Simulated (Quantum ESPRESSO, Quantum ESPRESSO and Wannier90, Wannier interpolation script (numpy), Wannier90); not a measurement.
# Au: Hall response under strain

How sensitive is the Hall response of Au to the lattice?

Main program and level: Quantum ESPRESSO and Wannier90; PBE, plane waves, spinors with spin–orbit coupling; Wannier interpolation.

Most raw output is cut from this account.

The database entry behind the starting cell differs from later determinations by our own check (0.1 to 0.3 % short, probably kX units), so it need not match the best structure at ambient conditions.

## (1) Starting point

Symmetry: Fm-3m, No. 225, cubic system. The conventional cell has a = 4.070 Å, b = 4.070 Å, c = 4.070 Å, α = 90.00°, β = 90.00°, γ = 90.00°. Au has 12 Au at 2.88 Å nearest.

The cell is taken from the Crystallography Open Database. 

## (2) SCF on spinors, Quantum ESPRESSO

Without spin–orbit coupling the spin Hall conductivity of a non-magnetic crystal vanishes, so the run uses two-component states. It also sets the energy scale for the windows of the Wannier step.

The input, scf.in:

```
&control
  calculation = 'scf', prefix = 'w', outdir = './tmp', pseudo_dir = './pseudo'
/
&system
  ibrav = 0, nat = 1, ntyp = 1
  ecutwfc = 65
  occupations = 'smearing', smearing = 'fd', degauss = 0.003675
  nbnd = 29
  noncolin = .true., lspinorb = .true.
/
&electrons
  conv_thr = 1e-09, mixing_beta = 0.4, mixing_mode = 'plain', electron_maxstep = 100
/
CELL_PARAMETERS angstrom
 0.00000000 2.03500000 2.03500000
 2.03500000 0.00000000 2.03500000
 2.03500000 2.03500000 0.00000000
ATOMIC_SPECIES
 Au 1.0 Au.upf
ATOMIC_POSITIONS crystal
 Au 0.00000000 0.00000000 0.00000000
K_POINTS automatic
 9 9 9 0 0 0
```

Command:

```bash
$ OMP_NUM_THREADS=1 mpirun -n 8 pw.x -nk 8 -in scf.in > scf.out
```

Run time: 4.7 s. Hardware: 8 MPI ranks of AMD EPYC 7B13 (Zen 3), shared host; 36 s of CPU time.

Read from the output:

- Fermi energy: 20.94 eV

The run, held to time reversal, converged; its Fermi energy lies at 20.94 eV on this program's zero.

## (3) Non-self-consistent run

This interface needs every point of a uniform mesh, without symmetry, and many empty states for the outer window.

The input, nscf.in:

```
&control
  calculation = 'nscf', prefix = 'w', outdir = './tmp', pseudo_dir = './pseudo', verbosity = 'low'
/
&system
  ibrav = 0, nat = 1, ntyp = 1
  ecutwfc = 65
  occupations = 'smearing', smearing = 'fd', degauss = 0.003675
  nbnd = 46
  noncolin = .true., lspinorb = .true.
  nosym = .true., noinv = .true.
/
&electrons
  conv_thr = 1e-09, mixing_beta = 0.4, mixing_mode = 'plain', electron_maxstep = 100, diago_full_acc = .true.
/
CELL_PARAMETERS angstrom
 0.00000000 2.03500000 2.03500000
 2.03500000 0.00000000 2.03500000
 2.03500000 2.03500000 0.00000000
ATOMIC_SPECIES
 Au 1.0 Au.upf
ATOMIC_POSITIONS crystal
 Au 0.00000000 0.00000000 0.00000000
K_POINTS crystal
216
 0.0000000000 0.0000000000 0.0000000000 0.00462963
 0.0000000000 0.0000000000 0.1666666667 0.00462963
 0.0000000000 0.0000000000 0.3333333333 0.00462963
 ... (the rest of the uniform mesh)
```

Command:

```bash
$ OMP_NUM_THREADS=1 mpirun -n 8 pw.x -nk 8 -in nscf.in > nscf.out
```

Run time: 21 s. Hardware: 8 MPI ranks.

## (4) The interface to Wannier90

Overlaps between neighbouring points give spreads and the position operator; the spin matrices serve the spin current.

The input, pw2wan.in:

```
&inputpp
  outdir = './tmp', prefix = 'w', seedname = 'w'
  write_mmn = .true., write_amn = .true., write_spn = .true., spn_formatted = .true.
/
```

Command:

```bash
$ OMP_NUM_THREADS=1 mpirun -n 8 pw2wannier90.x -in pw2wan.in > pw2wannier90.out
```

Wall time 13 s (8 MPI ranks).

## (5) Wannier90

The subspace is chosen for smoothness across the zone with the frozen states kept; with no localisation steps the functions are the projections of the trial orbitals on that subspace.

The input, w.win:

```
num_wann = 18
num_bands = 38
exclude_bands = 1-8
dis_win_max = 58.09
dis_froz_max = 23.94
dis_num_iter = 40
dis_conv_tol = 1e-7
dis_mix_ratio = 0.8
num_iter = 0
conv_tol = 1e-6
conv_window = 4
num_print_cycles = 50
guiding_centres = true
spinors = true
spn_formatted = true
write_u_matrices = true
begin projections
f=0.000000,0.000000,0.000000:s;p;d
end projections
begin unit_cell_cart
ang
 0.00000000 2.03500000 2.03500000
 2.03500000 0.00000000 2.03500000
 2.03500000 2.03500000 0.00000000
end unit_cell_cart
begin atoms_frac
Au 0.00000000 0.00000000 0.00000000
end atoms_frac
mp_grid = 6 6 6
begin kpoints
 0.0000000000 0.0000000000 0.0000000000
 0.0000000000 0.0000000000 0.1666666667
 0.0000000000 0.0000000000 0.3333333333
 ... (the rest of the uniform mesh)
end kpoints
```

Command:

```bash
$ OMP_NUM_THREADS=1 mpirun -n 8 wannier90.x w > wannier90.out
```

Wannier90's subspace iteration was stopped at its cap, which is common practice; the check of the interpolation is the first test of the model.

Read from the output:

```
gauge-invariant spread : 14.00 Å²
diagonal spread        : 0.001133 Å²
off-diagonal spread    : 10.16 Å²
total spread           : 24.17 Å²
```

Interpolated by postw90 (geninterp) along a path through the zone, the model misses the run's bands near the Fermi energy by 16 meV r.m.s. (46 meV at most).

## (6) Berry-phase sums

Now the model is summed over the zone. Several meshes show the convergence; the finer ones use the symmetry of the state to skip equivalent points.

A script takes Wannier90's subspace and gauge as they are, with no iterations of its own, and reads the exact spin matrices. Pairs of states closer than 0.02 eV are damped in the spin and orbital sums (the key broadening serves the optics alone). Meshes are rounded to multiples of the Wannier mesh, and the results are averaged over the point group, which imposes its zeros and equalities. 

The input, berry.in:

```
seed = w
model = wannier90
reduce_mesh = true
fermi_energy = 20.94051
temperature = 300
threads = 8
electrons = 11
meshes = 42 42 42  90 90 90  132 132 132
outer_window = 10.84 58.09
frozen_window = 10.84 23.94
broadening = 0.1
```

Command:

```bash
$ python berry.py berry.in
```

Run time: 15 s. Hardware: 8 threads; peak memory 0.27 GiB; 95 s of CPU time.

Counting electrons on the dense mesh moves the Fermi energy by +171 meV from the typed one; the mesh and smearing of the self-consistent run and the miss of the model all enter. All sums of the script use the moved value.

The model follows the run's bands within 1.5 eV of the Fermi energy to 16 meV r.m.s. and 46 meV at worst, inside the 50 and 400 meV that were set as limits.

On the meshes from coarse to fine the spin Hall component z:xy at 300 K reads 360, 360 and 360 (hbar/e) S/cm. The last step changes it by under 1 %, so at the Fermi energy the sum has settled for this model.

T = 300 K, mesh [132, 132, 132]. The spin Hall conductivity, z:xy = x:yz = y:zx by shift of the Fermi energy, zero at the neutral filling:

```tsv
shift of the Fermi energy (eV)	spin Hall conductivity, z:xy = x:yz = y:zx ((hbar/e) S/cm)
-1.50	1205
-1.35	981
-1.20	829
-1.05	721
-0.95	665
-0.80	593
-0.65	532
-0.50	481
-0.35	438
-0.20	401
-0.05	370
0.00	360
0.05	351
0.20	327
0.35	306
0.50	287
0.65	272
0.80	258
0.95	246
1.05	240
1.20	231
1.35	224
1.50	218
```

## (7) The state with spin–orbit coupling, Quantum ESPRESSO

The cell is changed (volume strain -0.060, counted from the unstrained cell), and the chain is run anew.

The cell differs from the one that the last finished run ended in (a 2.878 → 2.819 Å, b 2.878 → 2.819 Å, c 2.878 → 2.819 Å).

scf.in: that of step 2 with these lines changed.

```diff
@@ -14,5 +14,5 @@
 CELL_PARAMETERS angstrom
- 0.00000000 2.03500000 2.03500000
- 2.03500000 0.00000000 2.03500000
- 2.03500000 2.03500000 0.00000000
+ 0.00000000 1.99345773 1.99345773
+ 1.99345773 0.00000000 1.99345773
+ 1.99345773 1.99345773 0.00000000
 ATOMIC_SPECIES
```

Command:

```bash
$ OMP_NUM_THREADS=1 mpirun -n 8 pw.x -nk 8 -in scf.in > scf.out
```

Elapsed: 4.6 s, on 8 MPI ranks.

Numbers from this step:

```
Fermi energy : 22.65 eV
```

The run, held to time reversal, converged; its Fermi energy lies at 22.65 eV on this program's zero.

## (8) Wannier90

Wannier90 is run for this member, with no localisation steps.

w.win: that of step 5 with these lines changed.

```diff
@@ -3,4 +3,4 @@
 exclude_bands = 1-8
-dis_win_max = 58.09
-dis_froz_max = 23.94
+dis_win_max = 61.35
+dis_froz_max = 25.65
 dis_num_iter = 40
@@ -21,5 +21,5 @@
 ang
- 0.00000000 2.03500000 2.03500000
- 2.03500000 0.00000000 2.03500000
- 2.03500000 2.03500000 0.00000000
+ 0.00000000 1.99345773 1.99345773
+ 1.99345773 0.00000000 1.99345773
+ 1.99345773 1.99345773 0.00000000
 end unit_cell_cart
```

Command:

```bash
$ OMP_NUM_THREADS=1 mpirun -n 8 wannier90.x w > wannier90.out
```

Wannier90's subspace iteration was stopped at its cap, which is common practice; the check of the interpolation is the first test of the model.

This step gave:

| Item | Value |
| --- | --- |
| gauge-invariant spread | 13.82 Å² |
| diagonal spread | 0.001274 Å² |
| off-diagonal spread | 10.06 Å² |
| total spread | 23.88 Å² |

Interpolated by postw90 (geninterp) along a path through the zone, the model misses the run's bands near the Fermi energy by 12 meV r.m.s. (34 meV at most).

## (9) Berry-phase sums

The same sums are made on Wannier90's model.

The input, berry.in:

```
seed = w
model = wannier90
reduce_mesh = true
fermi_energy = 22.64603
temperature = 300
threads = 8
electrons = 11
meshes = 42 42 42  90 90 90  138 138 138
outer_window = 11.96 61.35
frozen_window = 11.96 25.65
broadening = 0.1
```

Command:

```bash
$ python berry.py berry.in
```

Elapsed: 16 s, on 8 threads; peak memory 0.27 GiB; 99 s of CPU time.

The model's Fermi energy had to move by over 0.25 eV to hold the electrons, so its sums are not taken as properties.

This step gave:

```yaml
least_singular_value_of_the_projections: 0.1557
miss_along_the_path_near_the_fermi_energy_r_m_s: 0.0119 eV
miss_along_the_path_near_the_fermi_energy_largest: 0.0342 eV
```

## (10) The other members

The remaining members follow the same steps, on meshes that follow the cell. Their meshes and the values on the three meshes of the zone sum are listed; a run whose values don't stand shows the reason.

```tsv
run	SCF mesh	Wannier mesh	finest sum	spin Hall value on the three meshes
volume strain -0.030	9×9×9	6×6×6	138×138×138	365, 365, 365
volume strain +0.030	9×9×9	6×6×6	132×132×132	356, 356, 356
volume strain +0.060	9×9×9	6×6×6	132×132×132	351, 351, 351
```

## (11) The runs together

```tsv
run	spin Hall conductivity ((hbar/e) S/cm)	miss along the path near the Fermi energy, r.m.s. (eV)
unstrained	360	0.0165
volume strain -0.030	365	0.0124
volume strain +0.030	356	0.0208
volume strain +0.060	351	0.0218
```

The runs together, line z:xy. Spin Hall conductivity, z:xy against shift of the Fermi energy, zero at the neutral filling; values in (hbar/e) S/cm:

```tsv
shift of the Fermi energy (eV)	unstrained	volume strain -0.030	volume strain +0.030	volume strain +0.060
-1.50	1205	1209	1212	1206
-1.40	1046	1056	1041	1037
-1.25	873	885	862	853
-1.15	789	798	775	765
-1.00	692	699	683	670
-0.90	640	645	632	622
-0.80	593	598	586	578
-0.65	532	537	526	519
-0.55	497	502	492	485
-0.40	452	457	446	440
-0.30	425	430	420	414
-0.20	401	406	396	391
-0.05	370	374	365	360
0.00	360	365	356	351
0.05	351	356	347	342
0.20	327	331	322	318
0.30	312	316	308	304
0.40	299	303	295	292
0.55	282	285	278	275
0.65	272	275	268	266
0.80	258	260	256	254
0.90	250	252	248	246
1.00	243	244	241	240
1.15	234	234	233	233
1.25	228	228	228	229
1.40	222	221	223	225
1.50	218	217	220	223
```

The three components z:xy, x:yz and y:zx, in (ħ/e) S/cm:

```tsv
run	z:xy	x:yz	y:zx
unstrained	360	360	360
volume strain -0.030	365	365	365
volume strain +0.030	356	356	356
volume strain +0.060	351	351	351
```

## (12) What came out

```
spin Hall conductivity z:xy, unstrained           : 360 (hbar/e) S/cm
spin Hall conductivity z:xy, volume strain -0.030 : 365 (hbar/e) S/cm
spin Hall conductivity z:xy, volume strain +0.030 : 356 (hbar/e) S/cm
spin Hall conductivity z:xy, volume strain +0.060 : 351 (hbar/e) S/cm
```

What this shows: The three components, equal by symmetry, span 351 to 365 (ħ/e) S/cm over the 4 runs whose values stand. Only the intrinsic part is computed; wherever there are carriers, scattering adds side-jump and skew parts of either sign.

[Logs and program files are shortened in this print: banners, set-up blocks, solver, clock and traceback lines can be left out without a mark of their own.]

[Logs are printed without paths, hosts, clocks, repeated set-up lines and the standing remarks that a program may print on its own settings, such as how far it seeks lower states.]

[Hosts, paths, dates, database ids (printed as entryN), source tags and the programs' standing remarks are cut or masked in the printed files.]

[Where a cell is said to come from a database of computed structures, the database is the Materials Project.]

[Lattice constants of own cells that a recipe calls measured were typed without a cited source.]

[This study's Quantum ESPRESSO runs used version 7.5.]
